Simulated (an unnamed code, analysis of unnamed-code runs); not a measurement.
# Does Tl_Cd go to the (001) surface of CaCd2P2?, part 2 of 3

Question: does neutral Tl_Cd prefer the (001) surface of CaCd2P2 or the inside, and by how much? The same defect is put at one site in each of several layers from the top towards the middle of one slab. Model: a cell of 40 host atoms with 1 Cd taken out and 1 Tl put in.

unnamed code; plane-wave PAW DFT, PBEsol and LDA; a slab with vacuum, neutral defects.

So far. Step 2 (The clean slab): On a dense mesh the slab's energy differs by 17 meV an atom, so the supercells take one more k-point along each vector. Step 3 (Does the supercell reconstruct?): Atoms end at most 0.03 Å from the small cell's positions, so the small cell's structure is at least a local minimum.

**4. The defect, layer by layer**

Level of this step: plane-wave PAW DFT, PBEsol, periodic cell with vacuum; relaxation of a neutral defect in a slab (unnamed code).

Each layer's defect is relaxed from random displacements. Layer 1 is shown in full.

Input file layer1_M1.relax/input.yaml:

```yaml
crystal:
  lattice:
    - [8.584614, 0.0, 0.0]
    - [-4.292306, 7.434494, 0.0]
    - [0.0, 0.0, 25.0]
  atoms:
    - { symbol: Ca, position: [1.65e-06, 0.00087247, 0.36325532] }
    - { symbol: Ca, position: [-9.221e-05, 0.0008298, 0.63755075] }
    - { symbol: Cd, position: [0.33321516, 0.16742083, 0.27242967] }
    - { symbol: Cd, position: [0.16659254, 0.33415141, 0.46190212] }
    - { symbol: Cd, position: [0.33331989, 0.16755013, 0.53892836] }
    - { symbol: Tl, position: [0.16667856, 0.33426701, 0.72836208] }
    - { symbol: P, position: [0.16658804, 0.33410036, 0.29359372] }
    - { symbol: P, position: [0.33328183, 0.16752381, 0.42867596] }
    - { symbol: P, position: [0.16662374, 0.33419491, 0.5721123] }
    - { symbol: P, position: [0.3332947, 0.16756252, 0.70717336] }
    - { symbol: Ca, position: [-5.048e-05, 0.50080846, 0.36324109] }
    - { symbol: Ca, position: [-4.008e-05, 0.50090707, 0.63754554] }
    - { symbol: Cd, position: [0.33329976, 0.66742827, 0.27244456] }
    - { symbol: Cd, position: [0.16662174, 0.83421644, 0.46189208] }
    - { symbol: Cd, position: [0.33327687, 0.66752903, 0.53888204] }
    - { symbol: Cd, position: [0.16664807, 0.83423527, 0.72835531] }
    - { symbol: P, position: [0.1666026, 0.8341104, 0.2935652] }
    - { symbol: P, position: [0.33323925, 0.66748063, 0.42865504] }
    - { symbol: P, position: [0.16664326, 0.83420939, 0.57211833] }
    - { symbol: P, position: [0.33331838, 0.66757844, 0.70716737] }
    - { symbol: Ca, position: [0.49990996, 0.00084062, 0.36322248] }
    - { symbol: Ca, position: [0.50000134, 0.00085918, 0.63754093] }
    - { symbol: Cd, position: [0.83326914, 0.16745623, 0.27244043] }
    - { symbol: Cd, position: [0.66661533, 0.33415604, 0.46188591] }
    - { symbol: Cd, position: [0.83325748, 0.16750108, 0.53890146] }
    - { symbol: Cd, position: [0.66663276, 0.33420151, 0.72832951] }
    - { symbol: P, position: [0.66658616, 0.33411422, 0.29358743] }
    - { symbol: P, position: [0.83328412, 0.16751365, 0.42865615] }
    - { symbol: P, position: [0.66662603, 0.33419898, 0.57212397] }
    - { symbol: P, position: [0.83334297, 0.16757494, 0.70719095] }
    - { symbol: Ca, position: [0.4999104, 0.50076169, 0.36320847] }
    - { symbol: Ca, position: [0.50002142, 0.50094802, 0.63757299] }
    - { symbol: Cd, position: [0.83329373, 0.66747118, 0.27245901] }
    - { symbol: Cd, position: [0.66659261, 0.83416081, 0.46184541] }
    - { symbol: Cd, position: [0.83329824, 0.66752645, 0.53888786] }
    - { symbol: Cd, position: [0.66663695, 0.83427005, 0.72837665] }
    - { symbol: P, position: [0.66663389, 0.83413353, 0.29362487] }
    - { symbol: P, position: [0.83328878, 0.66749386, 0.42867221] }
    - { symbol: P, position: [0.66660209, 0.83417159, 0.57209436] }
    - { symbol: P, position: [0.83329611, 0.6675779, 0.70720764] }
basis:
  ecutwfc: 420
  xc_grid: 2
hamiltonian:
  xc: pbesol
kpoints:
  mp_grid: { grid: [3, 3, 1] }
magnetization:
  spin_polarized: true
  initial_magnetization: 1
  spin_locking: { lock_magnetization: hard }
scf:
  occupations: { method: fermi_dirac, width: 0.01 }
  max_iter: 100
output:
  forces: true
relax:
  f_tol: 0.03
  max_steps: 90
  random_displacement: { amplitude: 0.05, seed: 4795 }
```

Run with:

```console
$ dft run input.yaml --threads 8 --pin off --max-ram 18841MiB --backend cpu --events-out ev --progress --plain --runs-dir out
```

Numbers of over 12 decimals in the logs are rounded to 6 here.

What it wrote:

```text
[...]
Crystal: 40 atoms, lattice volume = 1595.557 Å³
Basis set: ecut = 420 eV, 31229 PW (Γ), exchange–correlation on 120×120×360 points (8 copies of the dense FFT grid, shifted against one another)
Bands: 285, of which v1, the nominal top of the filled ones, is band 237 counted from 1 (236 counted from 0)
Symmetry: 1 space group operations
k-points: 5 of 9 (time reversal used)
[...]
Starting moments: Σ|m| = 1 μB on 40 of 40 sites
[...]
SCF iter   1: F=—  HF=-160279.620738 eV  |F-HF|=—  |Δ(HF+E_count)|=         —  Δρ=1.72e-2 (↑1.72e-2 ↓1.64e-2)  dr2=5.64e1  dr2_m=3.64e-2  M=1.000 μB ∫|m|=1.032 μB  β_m=0.30  ethr=3.10e-3  ⟨swp⟩=11.6  Hψ=15642  notcnv=0  defer=206
[...]
spin=Collinear: Resta preconditioning applied to the charge; magnetization (m = ρ↑ − ρ↓) channel mixes plain (no charge-response kernel on spin).
SCF iter   2: F=—  HF=-160269.225399 eV  |F-HF|=—  |Δ(HF+E_count)|=    1.04e1  Δρ=9.46e-3 (↑9.46e-3 ↓9.20e-3)  dr2=1.71e1  dr2_m=1.44e-2  M=1.000 μB ∫|m|=1.015 μB  β_m=0.47  ethr=3.10e-3  ⟨swp⟩=3.0  Hψ=4600  notcnv=0  defer=411
[...]
SCF iter  10: F=-160264.845373 eV  HF=-160264.845374 eV  |F-HF|=1.75e-6  |Δ(HF+E_count)|=   8.40e-6  Δρ=6.27e-6 (↑6.27e-6 ↓6.07e-6)  dr2=3.98e-6  dr2_m=6.86e-9  M=1.000 μB ∫|m|=1.040 μB  ethr=4.72e-9  ⟨swp⟩=4.0  Hψ=6889  notcnv=0
SCF 1 converged in 10 iterations: F = -160264.845373 eV  dr2 = 3.98e-6
[...]
relax step   1: F+E_penalty+E_count = -160264.84537265 eV  Δ(F+E_penalty+E_count) = +0.000e0 eV  max|allowed force component| = 1.565e0 eV/Å  Δτ_max = 0.0000 Å  (10 SCF iters, dr2 threshold 2.25e-5 eV, accepted)
[...]
relax step   2: F+E_penalty+E_count = -160265.42833506 eV  Δ(F+E_penalty+E_count) = -5.830e-1 eV  max|allowed force component| = 1.130e0 eV/Å  Δτ_max = 0.1948 Å  (7 SCF iters, dr2 threshold 1.00e-4 eV, accepted)
[...]
relax step   4: F+E_penalty+E_count = -160265.77837086 eV  Δ(F+E_penalty+E_count) = -1.093e-1 eV  max|allowed force component| = 2.623e-1 eV/Å  Δτ_max = 0.2000 Å  (6 SCF iters, dr2 threshold 8.47e-5 eV, accepted)
[...]
relax step   6: F+E_penalty+E_count = -160265.80150019 eV  Δ(F+E_penalty+E_count) = +1.641e-3 eV  max|allowed force component| = 6.900e-2 eV/Å  Δτ_max = 0.0561 Å  (8 SCF iters, rejected (line search))
[...]
relax step   7: F+E_penalty+E_count = -160265.80604755 eV  Δ(F+E_penalty+E_count) = -2.906e-3 eV  max|allowed force component| = 1.891e-2 eV/Å  Δτ_max = 0.0273 Å  (9 SCF iters, accepted)
SCF converged after 9 iterations
Stability checked in part: among states of this total moment the steps that led to this state did not find it unstable. No probe was made; neither looks for a lower state of another moment (fixed_total_moment; see scf.lower_state_search)
Magnetization: 1.0000 μB (237.0000 up, 236.0000 down)
Absolute magnetization: 1.0638 μB (∫|ρ↑−ρ↓|, with the PAW one-centre terms)
[...]
Per-site moments (μB) at R_I (Å): [(0.000910903, 1.224658), (0.00475638, 1.218795), (0.000594393, 1.045266), [... 37 left out ...]
Free energy (F): -160265.806048 eV
[...]
Internal energy: -160265.804202 eV  (E = F + TS)
E sigma→0 (E₀):  -160265.805125 eV
Entropy (-TS):   -0.001845 eV (-0.046 meV/atom)
Fermi energy:    3.457208 (↑ 3.887266, ↓ 3.456310) eV
[...]
--- Forces (eV/Å), atoms counted from 1 ---
  atom   1  Ca     0.00008999     0.00043823    -0.00116202
  atom   2  Ca     0.00021719    -0.00023064     0.00172812
  atom   3  Cd    -0.00109048    -0.00002056     0.00104044
  atom   4  Cd     0.00007349     0.00100117    -0.00325938
  atom   5  Cd     0.00137878    -0.00013159     0.00050278
  atom   6  Tl    -0.00046009    -0.00115410    -0.01890844
  atom   7  P     -0.00008578     0.00021892     0.00016043
  atom   8  P     -0.00043148     0.00039646     0.00107947
  atom   9  P     -0.00002675     0.00075065     0.00488317
  atom  10  P     -0.00192915     0.00085231     0.00122589
  atom  11  Ca     0.00003236     0.00046996    -0.00264710
  atom  12  Ca     0.00095285    -0.00115793     0.00300818
  atom  13  Cd    -0.00017301    -0.00042864     0.00072963
  atom  14  Cd     0.00003404     0.00028454     0.00351019
[...]
atom  36  Cd     0.00149157    -0.00294188     0.00002780
  atom  37  P     -0.00058013    -0.00000521     0.00000427
  atom  38  P      0.00010998     0.00018199     0.00212324
  atom  39  P      0.00117687    -0.00004495     0.00117006
  atom  40  P     -0.00018799    -0.00006567    -0.00037009
  max |Σ_I F_I| component: 1.69e-5 eV/Å
--- Relaxed structure (7 steps of the walk, 6 accepted, 0 SCFs on fresh bases) ---
  F+E_penalty+E_count = -160265.80604755 eV   max|allowed force component| = 1.891e-2 eV/Å
  atoms:
    - { symbol: Ca, position: [-0.000478, -0.000266, 0.362640] }
    - { symbol: Ca, position: [0.003522, 0.007892, 0.637638] }
    - { symbol: Cd, position: [0.333085, 0.166913, 0.271818] }
    - { symbol: Cd, position: [0.166367, 0.333489, 0.460712] }
    - { symbol: Cd, position: [0.333525, 0.166532, 0.537996] }
    - { symbol: Tl, position: [0.166557, 0.333899, 0.757601] }
    - { symbol: P, position: [0.166472, 0.333536, 0.293121] }
    - { symbol: P, position: [0.333401, 0.166576, 0.427789] }
    - { symbol: P, position: [0.166403, 0.333669, 0.569945] }
    - { symbol: P, position: [0.331099, 0.169214, 0.705071] }
    - { symbol: Ca, position: [-0.000517, 0.500395, 0.362658] }
    - { symbol: Ca, position: [0.003561, 0.496797, 0.637622] }
    - { symbol: Cd, position: [0.333053, 0.666777, 0.271845] }
    - { symbol: Cd, position: [0.166202, 0.833439, 0.461447] }
    - { symbol: Cd, position: [0.333509, 0.667870, 0.537953] }
    - { symbol: Cd, position: [0.168672, 0.834942, 0.725589] }
    - { symbol: P, position: [0.166304, 0.833482, 0.292880] }
    - { symbol: P, position: [0.333369, 0.667447, 0.427764] }
    - { symbol: P, position: [0.166772, 0.833838, 0.571864] }
    - { symbol: P, position: [0.331140, 0.663107, 0.705104] }
    - { symbol: Ca, position: [0.499793, 0.000230, 0.362513] }
    - { symbol: Ca, position: [0.499734, 0.000408, 0.636276] }
    - { symbol: Cd, position: [0.833266, 0.166938, 0.271815] }
    - { symbol: Cd, position: [0.666522, 0.333769, 0.461499] }
    - { symbol: Cd, position: [0.832143, 0.166544, 0.538009] }
    - { symbol: Cd, position: [0.665414, 0.331659, 0.725543] }
    - { symbol: P, position: [0.666521, 0.333649, 0.292830] }
    - { symbol: P, position: [0.832445, 0.166580, 0.427784] }
    - { symbol: P, position: [0.666242, 0.333357, 0.571899] }
    - { symbol: P, position: [0.837323, 0.169270, 0.705078] }
    - { symbol: Ca, position: [0.500244, 0.500405, 0.362667] }
    - { symbol: Ca, position: [0.492277, 0.496725, 0.637646] }
    - { symbol: Cd, position: [0.833079, 0.666868, 0.271629] }
    - { symbol: Cd, position: [0.666498, 0.833483, 0.461466] }
    - { symbol: Cd, position: [0.833065, 0.667043, 0.539715] }
    - { symbol: Cd, position: [0.665470, 0.835018, 0.725562] }
    - { symbol: P, position: [0.666510, 0.833498, 0.292862] }
    - { symbol: P, position: [0.833058, 0.666879, 0.428509] }
    - { symbol: P, position: [0.666194, 0.833845, 0.571881] }
    - { symbol: P, position: [0.833168, 0.667183, 0.706325] }
```

The job ended after 11 min (8 threads of Arm Neoverse V2, shared host; peak memory 14 GiB).

The steps of the relaxation:

| step | energy less that of the first step (eV) | largest force component (eV/Å) |
| --- | --- | --- |
| 1 | 0.0000 | 1.5649 |
| 2 | -0.5830 | 1.1304 |
| 3 | -0.8237 | 0.5736 |
| 4 | -0.9330 | 0.2623 |
| 5 | -0.9578 | 0.0784 |
| 6 | -0.9561 | 0.0690 |
| 7 | -0.9607 | 0.0189 |

Relaxation step 6 was tried and not accepted.

The atoms that moved most (Å, from the sites as typed, ahead of the random displacement, the mean shift of all atoms taken out):

| atom | dx | dy | dz | length |
| --- | --- | --- | --- | --- |
| Tl6 | 0.000 | 0.001 | 0.734 | 0.734 |
| Cd36 | -0.014 | 0.009 | -0.067 | 0.069 |
| Cd26 | 0.000 | -0.015 | -0.066 | 0.068 |
| Cd16 | 0.014 | 0.009 | -0.066 | 0.068 |
| P30 | 0.026 | 0.017 | -0.050 | 0.058 |
| P10 | -0.027 | 0.016 | -0.049 | 0.058 |
| Ca2 | 0.000 | 0.056 | 0.005 | 0.057 |
| P20 | 0.000 | -0.029 | -0.048 | 0.057 |

The relaxed structure:

```xyz
40
Lattice="8.5846 0.0000 0.0000 -4.2923 7.4345 0.0000 0.0000 0.0000 25.0000" Properties=species:S:1:pos:R:3
Ca   -0.0030   -0.0020    9.0660
Ca   -0.0036    0.0587   15.9409
Cd    2.1430    1.2409    6.7954
Cd   -0.0032    2.4793   11.5178
Cd    2.1484    1.2381   13.4499
Tl   -0.0034    2.4824   18.9400
P    -0.0025    2.4797    7.3280
P     2.1471    1.2384   10.6947
P    -0.0037    2.4807   14.2486
P     2.1160    1.2580   17.6268
Ca   -2.1523    3.7202    9.0664
Ca   -2.1018    3.6934   15.9405
Cd   -0.0029    4.9572    6.7961
Cd   -2.1506    6.1962   11.5362
Cd   -0.0037    4.9653   13.4488
Cd   -2.1358    6.2074   18.1397
P    -2.1499    6.1965    7.3220
P    -0.0030    4.9621   10.6941
P    -2.1474    6.1992   14.2966
P    -0.0035    4.9299   17.6276
Ca    4.2895    0.0017    9.0628
Ca    4.2883    0.0030   15.9069
Cd    6.4367    1.2411    6.7954
Cd    4.2892    2.4814   11.5375
Cd    6.4288    1.2382   13.4502
Cd    4.2887    2.4657   18.1386
P     4.2897    2.4805    7.3207
P     6.4312    1.2384   10.6946
P     4.2886    2.4783   14.2975
P     6.4615    1.2584   17.6269
Ca    2.1465    3.7203    9.0667
Ca    2.0939    3.6929   15.9411
Cd    4.2893    4.9578    6.7907
Cd    2.1441    6.1965   11.5366
Cd    4.2884    4.9591   13.4929
Cd    2.1286    6.2079   18.1391
P     2.1441    6.1966    7.3215
P     4.2890    4.9579   10.7127
P     2.1399    6.1992   14.2970
P     4.2887    4.9602   17.6581
```

Neighbours of Tl6 at the end:

| atom | distance (Å) |
| --- | --- |
| P20 | 2.777 |
| P30 | 2.778 |
| P10 | 2.778 |
| Ca32 | 3.855 |
| Ca12 | 3.856 |
| Ca2 | 3.856 |
| Cd16 | 4.366 |
| Cd36 | 4.366 |
| Cd26 | 4.366 |

All relaxations:

| layer | depth (Å) | moment (μB) | outcome | structures computed | largest displacement from the input (Å) | time |
| --- | --- | --- | --- | --- | --- | --- |
| 1 | 0.00 | 1 | converged | 7 | 0.73 | 11 min |
| 2 | 4.74 | 1 | converged | 4 | 0.11 | 7 min |

The relaxation ends 24 meV an atom lower than the displaced start, with a largest force component of 0.019 eV/Å.

[end of part 2 of 3]

[Logs are printed without paths, hosts, clocks, repeated set-up lines and the standing remarks that a program may print on its own settings, such as how far it seeks lower states.]

[Hosts, paths, dates, database ids (printed as entryN), source tags and the programs' standing remarks are cut or masked in the printed files.]

[Maps of the electrostatic potential energy from the unnamed code leave out the sawtooth potential of an applied field or a dipole correction, so their vacuum need not be flat.]
